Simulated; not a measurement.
# Bands by layer and vacuum level of monolayer WSeS, part 2 of 4

Aim: the bands that angle-resolved photoemission would see on monolayer WSeS, and the vacuum level. Spin–orbit coupling is left out of the bands unless a step names it.

DFT, LDA, plane-wave PAW, default files, scalar-relativistic.

So far, gap on the k-mesh (eV): step 2 (the crystal that the slab is cut from) 1.04.

## 3. Relaxing the atoms

System of this step: WSeS. The cell holds 3 atoms: 1 S, 1 W and 1 Se. Its edges and angles: a = 3.248 Å, b = 3.248 Å, c = 18.224 Å, α = 90.0°, β = 90.0°, γ = 120.0°. It derives from WSeS. How the cell was made: sheets cut from a layered crystal; 1 sheet. Regions: L1, 1 atom (1 S); L2, 1 atom (1 W); L3, 1 atom (1 Se). Vacuum lies along c.

The cut or typed positions aren't at rest, and spectra shift with geometry, so the relaxation comes first. A dipole correction cancels the field between unlike faces. A dispersion term is on. Its parameters are those fitted for PBE, a rough choice beside LDA, which binds strongly by itself.

Contents of input.yaml:

```yaml
crystal:
  lattice:
    - [3.248113032, 0.0, 0.0]
    - [-1.624056516, 2.8129484, 0.0]
    - [0.0, 0.0, 18.2235596808]
  atoms:
    - { symbol: S, position: [0.666666667, 0.333333333, 0.588444841] }
    - { symbol: W, position: [0.333333333, 0.666666667, 0.504701242] }
    - { symbol: Se, position: [0.666666667, 0.333333333, 0.411555159] }
kpoints:
  mp_grid: { grid: [6, 6, 1] }
scf:
  occupations: { method: fermi_dirac, width: 0.02 }
  n_extra_bands: 8
hamiltonian:
  xc: lda
  pseudopotentials: { kind: paw }
  dispersion: d3bj
output:
  forces: true
  write_potential: true
  volumetric_format: []
efield:
  axis: 3
  dipole_correction: true
relax:
  f_tol: 0.03
  max_steps: 45
  cell: { fix: [c, alpha, beta] }
```

On the command line:

```bash
$ dft run input.yaml --threads 2 --pin off --max-ram 4096MiB --backend cpu --events-out ev --progress --plain --runs-dir out
```

Numbers of over 12 decimals in the logs are rounded to 6 here.

Log:

```text
Warning: the engine holds no damping parameters fitted to this dispersion correction and functional, so the run takes those fitted to pbe (hamiltonian.dispersion, under Limitations)
[...]
Crystal: 3 atoms, lattice volume = 166.505 Å³
Basis set: ecut = 420 eV, 3313 PW (Γ)
Bands: 26, of which v1, the nominal top of the filled ones, is band 18 counted from 1 (17 counted from 0)
Symmetry: 6 space group operations
[...]
k-points: 7 of 36 (time reversal used)
[...]
SCF iter   1: F=—  HF=-16385.733773 eV  |F-HF|=—  |Δ(HF+E_count)|=         —  Δρ=5.69e-3  dr2=1.86e-1  ethr=1.77e-3  p=-0.060 e·Å  D=-6.51e-2 V/Å  ΔV_dip=1.19 eV  dr2_dipole=3.75e-2  V_vac-E_F(+/−)=5.70/4.51 eV  ⟨swp⟩=9.4  Hψ=1043  notcnv=0  defer=1
efield: sawtooth ramp at fractional position 0.9500 (placed from the atoms, in the widest stretch of the axis that holds none; the zero of the levels goes with the place), width 0.1000; the density the first Hamiltonian is built on has a dipole p = -0.060 e·Å; the dipole correction subtracts the counter field D = -6.51e-2 V/Å, which shifts the + side's vacuum level by +1.19 eV against the − side's; the planar-averaged density in the ramp window peaks in size at 5.2e-5 e/Å³
[...]
SCF iter   2: F=—  HF=-16386.002781 eV  |F-HF|=—  |Δ(HF+E_count)|=   2.69e-1  Δρ=1.16e-2  dr2=2.28e0  ethr=5.16e-4  p=0.071 e·Å  D=7.76e-2 V/Å  ΔV_dip=-1.41 eV  dr2_dipole=6.93e-1  V_vac-E_F(+/−)=3.86/5.27 eV  ⟨swp⟩=4.7  Hψ=409  notcnv=0  defer=23  recentre
[...]
SCF iter   9: F=-16385.710457 eV  HF=-16385.710457 eV  |F-HF|=2.37e-9  |Δ(HF+E_count)|=   2.92e-8  Δρ=2.03e-6  dr2=5.41e-9  ethr=2.78e-10  p=-0.035 e·Å  D=-3.79e-2 V/Å  ΔV_dip=0.69 eV  dr2_dipole=2.20e-12  V_vac-E_F(+/−)=5.22/4.53 eV  ⟨swp⟩=11.4  Hψ=1153  notcnv=0
SCF 1 converged in 9 iterations: F = -16385.710457 eV  dr2 = 5.41e-9
[...]
relax step   1: F+E_penalty+E_count = -16385.71045662 eV  Δ(F+E_penalty+E_count) = +0.000e0 eV  max|allowed force component| = 5.269e-1 eV/Å  Δτ_max = 0.0000 Å  P = -2.658 GPa  Ω = 166.505 Å³  fix = [c, alpha, beta]  reactions: c -1.624 GPa  (9 SCF iters, dr2 threshold 1.00e-7 eV, accepted)
Crystal: 3 atoms, lattice volume = 150.339 Å³
Basis set: ecut = 420 eV, 2917 PW (Γ)
[...]
iter 1 solved again at ethr=5.06e-4 eV; its pass at ethr=3.10e-3 eV (dr2=1.82e-1 eV) is discarded
SCF iter   1: F=—  HF=-16385.782734 eV  |F-HF|=—  |Δ(HF+E_count)|=         —  Δρ=4.62e-3  dr2=1.82e-1  ethr=5.06e-4  p=-0.032 e·Å  D=-3.80e-2 V/Å  ΔV_dip=0.69 eV  dr2_dipole=6.34e-4  V_vac-E_F(+/−)=5.53/4.84 eV  ⟨swp⟩=2.0  Hψ=1215  notcnv=0
efield: sawtooth ramp at fractional position 0.9500 (handed on by an earlier solve), width 0.1000; the density the first Hamiltonian is built on has a dipole p = -0.032 e·Å; the dipole correction subtracts the counter field D = -3.80e-2 V/Å, which shifts the + side's vacuum level by +0.69 eV against the − side's; the planar-averaged density in the ramp window peaks in size at 1.1e-5 e/Å³
[...]
SCF iter   2: F=—  HF=-16385.881091 eV  |F-HF|=—  |Δ(HF+E_count)|=   9.84e-2  Δρ=1.11e-2  dr2=8.93e-1  ethr=5.06e-4  p=-0.048 e·Å  D=-5.75e-2 V/Å  ΔV_dip=1.05 eV  dr2_dipole=2.94e-2  V_vac-E_F(+/−)=4.63/3.58 eV  ⟨swp⟩=4.4  Hψ=494  notcnv=0  defer=5  recentre
[...]
SCF iter   9: F=-16385.752520 eV  HF=-16385.752521 eV  |F-HF|=1.24e-7  |Δ(HF+E_count)|=   3.46e-7  Δρ=7.26e-6  dr2=1.25e-7  ethr=8.33e-10  p=-0.032 e·Å  D=-3.88e-2 V/Å  ΔV_dip=0.71 eV  dr2_dipole=1.70e-8  V_vac-E_F(+/−)=5.09/4.38 eV  ⟨swp⟩=10.9  Hψ=1358  notcnv=0
SCF 2 converged in 9 iterations: F = -16385.752520 eV  dr2 = 1.25e-7
relax step   2: F+E_penalty+E_count = -16385.75252042 eV  Δ(F+E_penalty+E_count) = -4.206e-2 eV  max|allowed force component| = 5.016e-1 eV/Å  Δτ_max = 0.0350 Å  P = +1.760 GPa  Ω = 150.339 Å³  energy of the carried Pulay correction = +1.127e-3 eV  fix = [c, alpha, beta]  reactions: c +0.276 GPa  (9 SCF iters, dr2 threshold 3.00e-7 eV, accepted)
Crystal: 3 atoms, lattice volume = 157.890 Å³
Basis set: ecut = 420 eV, 3025 PW (Γ)
[...]
SCF iter   9: F=-16385.804310 eV  HF=-16385.804310 eV  |F-HF|=7.17e-9  |Δ(HF+E_count)|=   6.08e-8  Δρ=1.55e-6  dr2=7.14e-9  ethr=8.33e-10  p=-0.034 e·Å  D=-3.87e-2 V/Å  ΔV_dip=0.71 eV  dr2_dipole=1.33e-9  V_vac-E_F(+/−)=5.11/4.40 eV  ⟨swp⟩=11.4  Hψ=1172  notcnv=0
SCF 3 converged in 9 iterations: F = -16385.804310 eV  dr2 = 7.14e-9
relax step   3: F+E_penalty+E_count = -16385.80430954 eV  Δ(F+E_penalty+E_count) = -5.179e-2 eV  max|allowed force component| = 6.712e-2 eV/Å  Δτ_max = 0.0288 Å  P = -0.224 GPa  Ω = 157.890 Å³  energy of the carried Pulay correction = +5.864e-4 eV  fix = [c, alpha, beta]  reactions: c -0.116 GPa  (9 SCF iters, dr2 threshold 3.00e-7 eV, accepted)
[...]
relax step   4: F+E_penalty+E_count = -16385.80501410 eV  Δ(F+E_penalty+E_count) = -7.046e-4 eV  max|allowed force component| = 2.994e-2 eV/Å  Δτ_max = 0.0019 Å  P = -0.041 GPa  Ω = 157.207 Å³  energy of the carried Pulay correction = +6.342e-4 eV  fix = [c, alpha, beta]  reactions: c -0.048 GPa  (6 SCF iters, dr2 threshold 2.82e-7 eV, accepted)
[...]
SCF iter   8: F=-16385.804404 eV  HF=-16385.804404 eV  |F-HF|=1.82e-11  |Δ(HF+E_count)|=    0.00e0  Δρ=5.52e-8  dr2=4.05e-12  ethr=1.00e-12  p=-0.034 e·Å  D=-3.89e-2 V/Å  ΔV_dip=0.71 eV  dr2_dipole=4.15e-15  V_vac-E_F(+/−)=5.11/4.40 eV  ⟨swp⟩=8.9  Hψ=954  notcnv=0
SCF 5 converged in 8 iterations: F = -16385.804404 eV  dr2 = 4.05e-12
relax step   5: F+E_penalty+E_count = -16385.80440447 eV  Δ(F+E_penalty+E_count) = +6.096e-4 eV  max|allowed force component| = 2.990e-2 eV/Å  Δτ_max = 0.0000 Å  P = -0.042 GPa  Ω = 157.207 Å³  fix = [c, alpha, beta]  reactions: c -0.048 GPa  stress off target by 3.89e-2 GPa on what of the cell is left free  SCF on the basis re-selected at this cell (its energy is not comparable with the rows above)  (8 SCF iters)
basis re-selected at this cell: Δ(F+E_penalty+E_count) = +6.096e-4 eV, ΔP = -0.001 GPa vs the last step (what re-selecting the basis moved, of the pressure what is left beyond the Pulay correction that the steps carried, after the strain that the cell walked since its last selection, with what the two solves' SCF thresholds leave and, on support functions, any second-order correction that the steps lacked; it is no m [...]
WARN: The output density's exchange-correlation potential varies sharply where the density is thin. Do not read a vacuum level from v_tot or v_xc, or from such a field of the output density. On a cell that repeats whose density bears no net charge and no dipole along the vacuum's axis use v_es (v_loc + v_h of the components); under efield.dipole_correction with no amplitude use v_es + v_field, which holds any externa [...]
SCF converged after 8 iterations
Free energy (F): -16385.804404 eV
[...]
Internal energy: -16385.804404 eV  (E = F + TS)
E sigma→0 (E₀):  -16385.804404 eV
Fermi energy:    1.481439 eV
Dipole field:    D = -0.038929 V/Å  (p = -0.033821 e·Å, saw-weighted, corrected)
Work function:   Φ+ = 5.1093 eV   Φ− = 4.3999 eV
Levels:          The Fermi level and band energies are counted from a zero that moves with the ramp; work functions are not
[...]
--- Forces (eV/Å), atoms counted from 1 ---
  atom   1  S      0.00000000    -0.00000000    -0.02703689
  atom   2  W      0.00000000     0.00000000     0.02988029
  atom   3  Se     0.00000000    -0.00000000    -0.00291705
  max |Σ_I F_I| component: 7.37e-5 eV/Å
--- Stress (GPa, compression-positive) ---
       -0.038892       0.000000       0.000000
        0.000000      -0.038892      -0.000000
        0.000000      -0.000000      -0.047594
  P = ⅓ Tr σ = -0.0418 GPa (-0.418 kbar)
--- Band table (eV; the first three rows and the last of 7) ---
  k-point 0: bands = [... 14 lower, -1.8318, -0.5545, -0.5545, 0.3249, 3.7820, 3.7820, 4.0758, 4.0758, ... 4 higher]
  k-point 1: bands = [... 14 lower, -1.7966, -1.0105, -0.7921, 0.1329, 2.8601, 3.5577, 3.5768, 4.5124, ... 4 higher]
  k-point 2: bands = [... 14 lower, -2.3096, -1.4527, -0.6478, -0.5233, 2.9325, 3.2870, 4.3002, 5.2802, ... 4 higher]
  k-point 6: bands = [... 14 lower, -3.1960, -2.7902, -1.8055, 0.5937, 2.6002, 3.6429, 4.6448, 6.3302, ... 4 higher]
--- Relaxed structure (4 steps of the walk, 4 accepted, 1 SCFs on fresh bases) ---
  F+E_penalty+E_count = -16385.80440447 eV   max|allowed force component| = 2.990e-2 eV/Å   (the final SCF, on the basis selected at the relaxed cell)
  cell:  # Å, volume = 157.2075 Å³
    - [3.156128, 0.0, 0]
    - [-1.578064, 2.733287, 0]
    - [0, 0, 18.2235596808]
  atoms:
    - { symbol: S, position: [0.666667, 0.333333, 0.588855] }
    - { symbol: W, position: [0.333333, 0.666667, 0.504670] }
    - { symbol: Se, position: [0.666667, 0.333333, 0.411176] }
```

Elapsed: 7.4 s, on 2 threads of Arm Neoverse V2, shared host; peak memory 0.37 GiB.

Step by step:

```csv
step,energy less that of the first step (eV),largest force component (eV/Å),pressure (GPa),volume (Å³)
1,0.0000,0.5269,-2.66,166.50
2,-0.0421,0.5017,1.76,150.34
3,-0.0939,0.0671,-0.22,157.89
4,-0.0946,0.0299,-0.04,157.21
5*,-0.0939,0.0299,-0.04,157.21
```

Relaxation steps marked * repeat the geometry before them on a plane-wave basis chosen anew for their cell, so energy and pressure can jump there.

The run keeps the 6 symmetry operations that it works with, so distortions that break them were not tested.

```csv
cell as run,before,after,change
a (Å),3.248,3.156,-2.8 %
b (Å),3.248,3.156,-2.8 %
```

The relaxed structure:

```cif
data_structure
_symmetry_space_group_name_H-M 'P 1'
_symmetry_Int_Tables_number 1
_cell_length_a 3.1561
_cell_length_b 3.1561
_cell_length_c 18.2236
_cell_angle_alpha 90.000
_cell_angle_beta 90.000
_cell_angle_gamma 120.000
_cell_volume 157.21
loop_
_atom_site_label
_atom_site_type_symbol
_atom_site_fract_x
_atom_site_fract_y
_atom_site_fract_z
_atom_site_occupancy
S1 S 0.66667 0.33333 0.58886 1
W2 W 0.33333 0.66667 0.50467 1
Se3 Se 0.66667 0.33333 0.41118 1
```

A gap read on the k-mesh alone can miss the band edges.

Numbers from this step:

```yaml
free_energy: -16385.8044 eV
fermi_energy: 1.481 eV
symmetry_operations: 6
pressure: -0.04179 GPa
gap_on_the_k_mesh: 1.798 eV
ionisation_potential_upper_face: 5.997 eV
upper_vacuum_level_less_the_lowest_empty_level_kohn_sham_affinity: 4.200 eV
ionisation_potential_lower_face: 5.288 eV
```

The relaxation ends with a largest force component of 0.030 eV/Å.

## 4. Bands by layer

The main run: bands along the zone's path, the projected DOS and the planar potential.

Contents of input.yaml:

```yaml
crystal:
  lattice:
    - [3.1561284525, 0.0, 0.0]
    - [-1.5780642263, 2.7332874175, 0.0]
    - [0.0, 0.0, 18.2235596808]
  atoms:
    - { symbol: S, position: [0.6666666667, 0.3333333333, 0.5888551325] }
    - { symbol: W, position: [0.3333333333, 0.6666666667, 0.504670154] }
    - { symbol: Se, position: [0.6666666667, 0.3333333333, 0.4111759555] }
kpoints:
  mp_grid: { grid: [12, 12, 1] }
scf:
  occupations: { method: fermi_dirac, width: 0.02 }
  n_extra_bands: 8
hamiltonian:
  xc: lda
  pseudopotentials: { kind: paw }
output:
  forces: true
  write_potential: true
  volumetric_format: []
  efg: { contact_densities: true }
  dos:
    projected: true
    de: 0.05
    e_range: [-30, 12]
    method: { smearing: { sigma: 0.12, scheme: gaussian } }
  eigenstates:
    kpoints:
      - [0.33333333, 0.33333333, 0.0]
      - [0.31666667, 0.31666667, 0.0]
      - [0.3, 0.3, 0.0]
      - [0.28333333, 0.28333333, 0.0]
      - [0.26666667, 0.26666667, 0.0]
      - [0.25, 0.25, 0.0]
      # [... 40 more points ...]
      - [0.36666667, 0.26666667, 0.0]
      - [0.35, 0.3, 0.0]
    e_range: [-8.0, 6.0]
    unfold:
      supercell_matrix: [[1, 0, 0], [0, 1, 0], [0, 0, 1]]
      layers:
        axis: 3
        edges: [0.192059, 0.434842, 0.458128, 0.541872, 0.565158, 0.807941]
efield:
  axis: 3
  dipole_correction: true
```

Log:

```text
[...]
Crystal: 3 atoms, lattice volume = 157.207 Å³
Basis set: ecut = 420 eV, 3025 PW (Γ)
Bands: 26, of which v1, the nominal top of the filled ones, is band 18 counted from 1 (17 counted from 0)
Symmetry: 6 space group operations
[...]
k-points: 19 of 144 (time reversal used)
[...]
SCF iter   1: F=—  HF=-16384.820829 eV  |F-HF|=—  |Δ(HF+E_count)|=         —  Δρ=6.19e-3  dr2=2.49e-1  ethr=1.77e-3  p=-0.065 e·Å  D=-7.45e-2 V/Å  ΔV_dip=1.36 eV  dr2_dipole=5.91e-2  V_vac-E_F(+/−)=5.69/4.33 eV  ⟨swp⟩=9.2  Hψ=2928  notcnv=0
[...]
SCF iter   9: F=-16384.788189 eV  HF=-16384.788189 eV  |F-HF|=1.05e-8  |Δ(HF+E_count)|=   6.49e-8  Δρ=2.87e-6  dr2=1.56e-8  ethr=2.78e-10  p=-0.034 e·Å  D=-3.91e-2 V/Å  ΔV_dip=0.71 eV  dr2_dipole=4.74e-11  V_vac-E_F(+/−)=5.11/4.40 eV  ⟨swp⟩=20.5  Hψ=4415  notcnv=0
SCF 1 converged in 9 iterations: F = -16384.788189 eV  dr2 = 1.56e-8
[...]
NSCF: frozen V_eff on 48 k-points
efield: sawtooth ramp at fractional position 0.9500 (kept from the solve that this one continues, or follows in the run), width 0.1000; the density the first Hamiltonian is built on has a dipole p = -0.034 e·Å; the dipole correction subtracts the counter field D = -3.91e-2 V/Å, which shifts the + side's vacuum level by +0.71 eV against the − side's; the planar-averaged density in the ramp window peaks in size at 1.1e-5 e/Å³
[...]
SCF converged after 9 iterations
Free energy (F): -16384.788189 eV
[...]
Internal energy: -16384.788189 eV  (E = F + TS)
E sigma→0 (E₀):  -16384.788189 eV
Fermi energy:    1.479027 eV
Dipole field:    D = -0.039130 V/Å  (p = -0.033995 e·Å, saw-weighted, corrected)
Work function:   Φ+ = 5.1141 eV   Φ− = 4.4010 eV
[...]
--- Forces (eV/Å), atoms counted from 1 ---
  atom   1  S      0.00000000     0.00000000     0.08268605
  atom   2  W     -0.00000000     0.00000000     0.03106341
  atom   3  Se    -0.00000000    -0.00000000    -0.11379316
  max |Σ_I F_I| component: 4.37e-5 eV/Å
[...]
atom   1  S  V_zz =    -5.039812   η = 0.0000   by run symmetry: allowed
            electrostatic potential = -1626.946294 V   contact ρ = 19606.549338 e/Å³
  atom   2  W  V_zz =   -15.747611   η = 0.0000   by run symmetry: allowed
            electrostatic potential = -14794.537414 V   contact ρ = 8788640.357589 e/Å³
  atom   3  Se V_zz =    -7.867310   η = 0.0000   by run symmetry: allowed
            electrostatic potential = -4702.607306 V   contact ρ = 261630.411779 e/Å³
--- Band table (eV; the first three rows and the last of 19) ---
  k-point 0: bands = [... 14 lower, -1.8331, -0.5562, -0.5562, 0.3241, 3.7807, 3.7807, 4.0736, 4.0736, ... 4 higher]
  k-point 1: bands = [... 14 lower, -1.9597, -0.7252, -0.5957, 0.3112, 3.5514, 3.6419, 3.8453, 4.0789, ... 4 higher]
  k-point 2: bands = [... 14 lower, -1.7979, -1.0128, -0.7936, 0.1319, 2.8580, 3.5564, 3.5747, 4.5108, ... 4 higher]
  k-point 18: bands = [... 14 lower, -3.1976, -2.7911, -1.8068, 0.5909, 2.5986, 3.6414, 4.6421, 6.3285, ... 4 higher]
```

The job ended after 15 s (2 threads; peak memory 0.48 GiB; 28 s of CPU time).

Numbers from this step:

```yaml
free_energy: -16384.7882 eV
fermi_energy: 1.479 eV
share_of_occupied_states_in_no_projected_shell: 0.0122 of the occupied states in the window
ionisation_potential_upper_face: 6.002 eV
upper_vacuum_level_less_the_lowest_empty_level_kohn_sham_affinity: 4.204 eV
ionisation_potential_lower_face: 5.289 eV
```

A(k,E), total over k along the path and E. Zero: valence-band maximum.

Values in eV⁻¹, 12 rows by 16 columns, each cell a mean:
```
0.3 0.1 0.8 0.8 0.7 0.6 1.0 1.0 0.4 1.0 1.0 1.1 1.5 1.7 0.7 0.3
1.3 1.8 1.5 0.5 0.6 2.2 3.4 2.8 1.4 1.0 0.9 1.0 1.7 1.4 2.1 1.3
1.0 1.0 0.8 1.5 2.4 1.8 0.3 0.9 2.1 1.6 1.7 1.8 0.9 1.0 1.0 1.0
0.5 0.1 0.7 1.0 0.5 0.1 0.0 0.0 0.1 0.5 0.1 0.0 0.0 0.0 0.1 0.5
0.1 0.0 0.0 0.0 0.0 0.1 0.1 0.1 0.0 0.0 0.0 0.0 0.0 0.0 0.1 0.2
0.8 1.1 1.0 1.0 1.0 1.1 1.1 1.1 0.9 0.6 0.1 0.6 1.3 1.0 1.0 0.8
0.0 0.3 1.1 1.3 1.7 2.1 2.2 2.0 2.0 2.1 2.0 1.4 0.9 0.6 0.1 0.0
1.0 0.7 0.8 0.9 1.2 1.9 2.7 2.2 1.5 1.0 1.3 1.0 1.0 1.3 1.3 1.0
1.8 2.0 1.3 1.3 1.4 0.9 0.2 0.7 1.4 0.7 0.5 0.9 1.1 1.0 1.7 1.8
1.2 1.1 1.5 1.4 0.6 0.0 0.0 0.0 0.2 1.3 1.8 1.1 1.0 1.0 1.0 1.2
1.7 1.7 1.3 1.0 0.6 0.0 0.0 0.0 0.2 0.8 0.8 1.0 0.9 1.0 1.1 1.8
0.3 0.2 0.1 0.0 0.4 1.0 0.9 0.9 0.8 0.1 0.3 1.0 1.0 0.9 0.9 0.3
```
Columns: k along the path (Å⁻¹) from 0 to 3.14; rows upwards: E (eV) from -6.81 to 4.99.

A(k,E), top over k along the path and E. Zero: valence-band maximum.

Ten even steps from '_' (0.00 eV⁻¹) to '@' (1.68 eV⁻¹), each cell a mean:
```
________..::::______________________..::::::----::__..______
______________::::______________..::::____........--..______
__....____________::::..::....::..____::....________::..____
::::::::::--::::::++%%@@%%@@%%++==--::______......____::::::
____________..::----..______..::..::........________________
______............______________......______________________
____________________________________________________________
____________________________________________________________
____________________________________________________________
__________________..----::----::______________________..____
______....::::----..__________..::::______..::--::..________
__________..........::------::::..__--====--::..::__________
______----::..::....____________..::::..__________..________
----::____::..__..::::..::::::::==::....::::::::::----------
________::____..::::--======--::__..::--::__________..______
====++--::::--::......______..::....______::::--------**====
::::--==::....__::______________::..::__________________::::
::::____::==::::__________________::--++----------::::::::::
______..::______________________________..::________________
--------::::::::..________________......____::::--------==--
::......________..::..______....::______::..________..::::::
______________________::..::..____________..::::::::..______
```
Columns: k along the path (Å⁻¹) from 0 to 3.14; rows upwards: E (eV) from -6.81 to 4.99.

A(k,E), middle over k along the path and E. Zero: valence-band maximum.

Ten even steps from '0' (0.01 eV⁻¹) to '9' (2.06 eV⁻¹), each cell a mean:
```
000023200000000000123334313100
310000022000000013200133362023
145310000221322210122111138621
333688433578677454300389851333
002101444420001213458721235300
663342222000000023320000000266
000001100000000000000000000000
000000000000000000000000000000
000000000000000000000000000000
553000000132222100000000002555
003544333100000122100113332000
000000111247875311565432100000
000111133320000344210000010000
211002101332223332001111122112
000020012359995310122000000000
012211222220002421000122221210
233311103100000031200000000022
220124320000000002342333332322
000010100000000000001100000000
112222232000000002320011111121
111100001320001330012100000111
000000000013331000000111110000
```
Columns: k along the path (Å⁻¹) from 0 to 3.14; rows upwards: E (eV) from -6.81 to 4.99.

(Continued in part 3 of 4.)

[Logs are printed without paths, hosts, clocks, repeated set-up lines and the standing remarks that a program may print on its own settings, such as how far it seeks lower states.]

[Hosts, paths, dates, database ids (printed as entryN), source tags and the programs' standing remarks are cut or masked in the printed files.]

[Maps of the electrostatic potential energy from the program leave out the sawtooth potential of an applied field or a dipole correction, so their vacuum need not be flat; work functions include it.]
